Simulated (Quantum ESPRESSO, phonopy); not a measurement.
# BaO (Fm-3m): a volume series of phonon spectra, part 9 of 9

Aim: how the vibrations of BaO shift with volume, and the expansion that follows.

Quantum ESPRESSO 7.5; DFT LDA, scalar-relativistic, plane waves, GBRV ultrasoft pseudopotentials.

So far. Step 32 (Phonons, V/V0 1.06): No mode is imaginary beyond numerical noise along the path. The highest zone-centre mode (no LO–TO term) moved by -41.0 % for a volume change of +6.0 %. Step 32 (Phonons, V/V0 1.06): The time given is that of the 2 pw.x runs on displaced cells behind this step.

The database entry behind the starting cell differs from later determinations by our own check (about 0.7 % short), so it need not match the best structure at ambient conditions.

## (33) Mode Grüneisen parameters (continued)

Table of mean mode Grueneisen parameter by wavenumber:

| wavenumber (cm⁻¹) | mean mode Grueneisen parameter |
| --- | --- |
| 7 | - |
| 20 | 1.41 |
| 34 | 2.4 |
| 47 | 2.74 |
| 61 | 2.11 |
| 74 | 0.881 |
| 88 | 0.769 |
| 102 | 1.03 |
| 115 | 1.53 |
| 128 | 1.71 |
| 142 | 1.93 |
| 156 | 2.31 |
| 169 | 2.52 |
| 183 | 2.39 |
| 196 | 2.04 |
| 210 | 1.92 |
| 223 | 2 |
| 237 | 1.17 |
| 250 | 0.829 |
| 264 | 1.04 |
| 277 | 1.2 |
| 291 | 1.02 |
| 304 | 1.08 |
| 318 | 1.11 |
| 332 | 1.09 |
| 345 | 1.13 |
| 358 | 1.1 |
| 372 | 1.13 |
| 386 | 1.14 |
| 399 | 1.13 |

Volume series, by row:

| V/V0 | V (Å³/atom) | pressure (GPa) | E - E0 (meV/atom) | gap (eV) | zero-point energy (meV/atom) | lowest on the path (cm⁻¹) | highest at Gamma without the LO-TO term (cm⁻¹) |
| --- | --- | --- | --- | --- | --- | --- | --- |
| 0.97 | 19.72 | 2.825 | 5.604 | 1.604 | 31.71 | 0 | 122.1 |
| 0.985 | 20.02 | 1.357 | 1.481 | 1.67 | 30.99 | 0 | 113.8 |
| 1 | 20.33 | 0.008 | 0 | 1.733 | 30.25 | 0 | 105 |
| 1.015 | 20.63 | -1.231 | 1.05 | 1.792 | 29.49 | 0 | 95.66 |
| 1.03 | 20.94 | -2.369 | 4.329 | 1.847 | 28.72 | 0 | 85.52 |
| 1.045 | 21.24 | -3.414 | 9.692 | 1.899 | 27.94 | 0 | 74.49 |
| 1.06 | 21.55 | -4.374 | 16.96 | 1.949 | 27.14 | 0 | 62 |

Optical frequency at Gamma without the LO-TO term, mode 4 against V/V0:

| V/V0 | optical frequency at Gamma without the LO-TO term, mode 4 (cm⁻¹) |
| --- | --- |
| 0.9700 | 122 |
| 0.9850 | 114 |
| 1.0000 | 105 |
| 1.0150 | 95.7 |
| 1.0300 | 85.5 |
| 1.0450 | 74.5 |
| 1.0600 | 62 |

Grüneisen at points, by row:

| point | branch | frequency (cm⁻¹) | mode Grüneisen parameter |
| --- | --- | --- | --- |
| Γ | 4 | 105 | 5.74 |
| Γ | 6 | 406 | 1.12 |
| X | 1 | 75.1 | -3.66 |
| X | 3 | 132.4 | 4.37 |
| X | 5 | 137.4 | 3.44 |
| X | 6 | 167.6 | -1.82 |
| U | 1 | 73.1 | -0.61 |
| U | 2 | 115.4 | 1.29 |
| U | 3 | 127.9 | 1.18 |
| U | 4 | 161.7 | 3.04 |
| U | 5 | 200.8 | 0.9 |
| U | 6 | 229.7 | 1.5 |
| K | 1 | 73.1 | -0.61 |
| K | 2 | 115.4 | 1.29 |
| K | 3 | 127.9 | 1.18 |
| K | 4 | 161.7 | 3.04 |
| K | 5 | 200.8 | 0.9 |
| K | 6 | 229.7 | 1.5 |
| L | 1 | 64.6 | 2.7 |
| L | 3 | 163.5 | 0.95 |
| L | 4 | 229.6 | 2.27 |
| L | 6 | 391.2 | 1.19 |
| W | 1 | 94.8 | 1.59 |
| W | 2 | 116.5 | 0.55 |
| W | 4 | 193.7 | 1.53 |
| W | 6 | 202.7 | 1.95 |

## (34) Quasi-harmonic fit by phonopy

This step gave:

```
volume expansion coefficient at 300 K : 47.43 1e-6/K
isothermal bulk modulus at 300 K      : 74.04 GPa
C_P at 300 K                          : 24.14 J/mol-atom/K
Grüneisen parameter at 300 K          : 1.857
```

The energy (each curve on its own zero) by volume; values in meV/atom:

| volume (Å³/atom) | static | F at 0 K | F at 300 K | F at 1300 K |
| --- | --- | --- | --- | --- |
| 19.718 | 5.6 | 7.86 | 11.9 | 31.4 |
| 20.023 | 1.48 | 3.01 | 5.94 | 19.9 |
| 20.328 | 0 | 0.78 | 2.49 | 10.4 |
| 20.633 | 1.05 | 1.08 | 1.4 | 2.6 |
| 20.937 | 4.33 | 3.58 | 2.36 | -3.71 |
| 21.242 | 9.69 | 8.17 | 5.24 | -8.67 |
| 21.547 | 17.0 | 14.6 | 9.79 | -12.7 |

Phonopy-qha, vinet fit of F(V) at each temperature; no electronic free energy. Qha vinet, by row:

| T (K) | fitted volume (Å³/atom) | alpha_V (1e-6/K) | B_T (GPa) | C_P (J/mol-atom/K) | Grueneisen |
| --- | --- | --- | --- | --- | --- |
| 100 | 20.47 | 28.51 | 81.79 | 16.49 | 1.749 |
| 150 | 20.51 | 36.34 | 80.02 | 20.34 | 1.785 |
| 200 | 20.55 | 41.02 | 78.12 | 22.29 | 1.807 |
| 250 | 20.59 | 44.46 | 76.11 | 23.41 | 1.831 |
| 300 | 20.64 | 47.43 | 74.04 | 24.14 | 1.857 |
| 350 | 20.69 | 50.28 | 71.88 | 24.68 | 1.886 |
| 400 | 20.74 | 53.18 | 69.65 | 25.11 | 1.918 |
| 450 | 20.8 | 56.25 | 67.35 | 25.5 | 1.953 |
| 500 | 20.86 | 59.58 | 64.96 | 25.87 | 1.991 |
| 550 | 20.92 | 63.26 | 62.5 | 26.25 | 2.033 |
| 600 | 20.99 | 67.39 | 59.94 | 26.65 | 2.077 |
| 650 | 21.06 | 72.07 | 57.29 | 27.09 | 2.126 |
| 700 | 21.14 | 77.45 | 54.53 | 27.6 | 2.179 |
| 750 | 21.23 | 83.7 | 51.67 | 28.19 | 2.237 |
| 800 | 21.32 | 91.06 | 48.7 | 28.9 | 2.301 |

Table of volume expansion coefficient, phonopy-qha, Vinet by temperature:

temperature (K), volume expansion coefficient, phonopy-qha, Vinet (1e-6/K) and a bar from the least value:
```
       75       22.1 
      100       28.5 ###
      125       33.0 #####
      150       36.3 ######
      175       38.9 #######
      200       41.0 ########
      225       42.8 #########
      250       44.5 ##########
      275       46.0 ##########
      300       47.4 ###########
      325       48.9 ############
      350       50.3 ############
      375       51.7 #############
      400       53.2 ##############
      425       54.7 ##############
      450       56.2 ###############
      475       57.9 ################
      500       59.6 ################
      525       61.4 #################
      550       63.3 ##################
      575       65.3 ###################
      600       67.4 ####################
      625       69.7 #####################
      650       72.1 ######################
      675       74.7 #######################
      700       77.5 ########################
      725       80.5 #########################
      750       83.7 ###########################
      775       87.2 ############################
      800       91.1 ##############################
```

The fit gives a volume expansion of 47.4 × 10⁻⁶/K at 300 K.

## (35) Outcome

```yaml
volume_expansion_coefficient_at_300_k: 47.43 1e-6/K
isothermal_bulk_modulus_at_300_k: 74.04 GPa
c_p_at_300_k: 24.14 J/mol-atom/K
grueneisen_parameter_at_300_k: 1.857
mean_mode_grueneisen_parameter_at_300_k: 1.67
```

In words: Near room temperature BaO expands by 47.4 × 10⁻⁶/K in volume by LDA, with C_P = 24.1 J/(mol K) per mole of atoms and B_T = 74.0 GPa. The q-mesh is coarse, and the expansion can converge slowly with it. Between 300 and 800 K the bulk modulus falls by 34 % and the Grüneisen parameter grows; in this range the quasi-harmonic approximation, which lacks anharmonicity at fixed volume, tends to overshoot. The table stops at 800 K because beyond it the fitted volume comes within 1 % of the largest computed cell, where the fit loses its support. C_P at room temperature is 97 % of the classical 3R an atom. The heat-capacity-weighted Grüneisen parameter goes from 1.57 at 50 K to 1.67 at 800 K; 4 % of the modes stiffen on expansion. Weighting γ by the density of states and each mode's heat capacity at 300 K, modes below 140 cm⁻¹ give about 42 % of the sum of γC that drives the expansion, those up to 270 cm⁻¹ 51 % and the rest 7 %. Among the labelled points γ is largest for branch 4 at Γ (105 cm⁻¹, 5.7) and most negative for branch 1 at X (75.1 cm⁻¹, -3.7). The supercell is small: only its own wavevectors are exact, and branches between them are interpolated and can be misplaced.

Measured cost of this study's runs, whether or not they are used above (LDA, BaO, cutoff 45 Ry), on shared hosts:

| program | run | atoms | k-mesh | supercell | hardware | runs | wall time |
| --- | --- | --- | --- | --- | --- | --- | --- |
| Quantum ESPRESSO's pw.x | SCF | 2 | 6×6×6 | – | 8 MPI ranks of Arm Neoverse V1 | 1 | 2.2 s |
| Quantum ESPRESSO's pw.x | cell relaxation | 2 | 8×8×8 | – | 8 MPI ranks of Arm Neoverse V1 | 1 | 9.8 s |
| Quantum ESPRESSO's pw.x | SCF | 2 | 8×8×8 | – | 8 MPI ranks of Arm Neoverse V1 | 7 | 3 to 3.5 s each |
| Quantum ESPRESSO's ph.x | phonons by linear response | 2 | 8×8×8 | – | 8 MPI ranks of Arm Neoverse V1 | 7 | 35 to 42 s each |
| Quantum ESPRESSO's pw.x | SCF | 16 in the unit cell | 3×3×3 | 2×2×2 | 4 MPI ranks of Arm Neoverse V1 | 8 | 81 s to 1.8 min each |

Each time is that of one step. Some steps read the files of earlier runs, which need not all be listed here.

[Logs are printed without paths, hosts, clocks, repeated set-up lines and the standing remarks that a program may print on its own settings, such as how far it seeks lower states.]

[Hosts, paths, dates, database ids (printed as entryN), source tags and the programs' standing remarks are cut or masked in the printed files.]

[A step with changed settings may run another functional than the one named; its input shows which.]

[Of the runs on displaced cells, only some may be shown.]
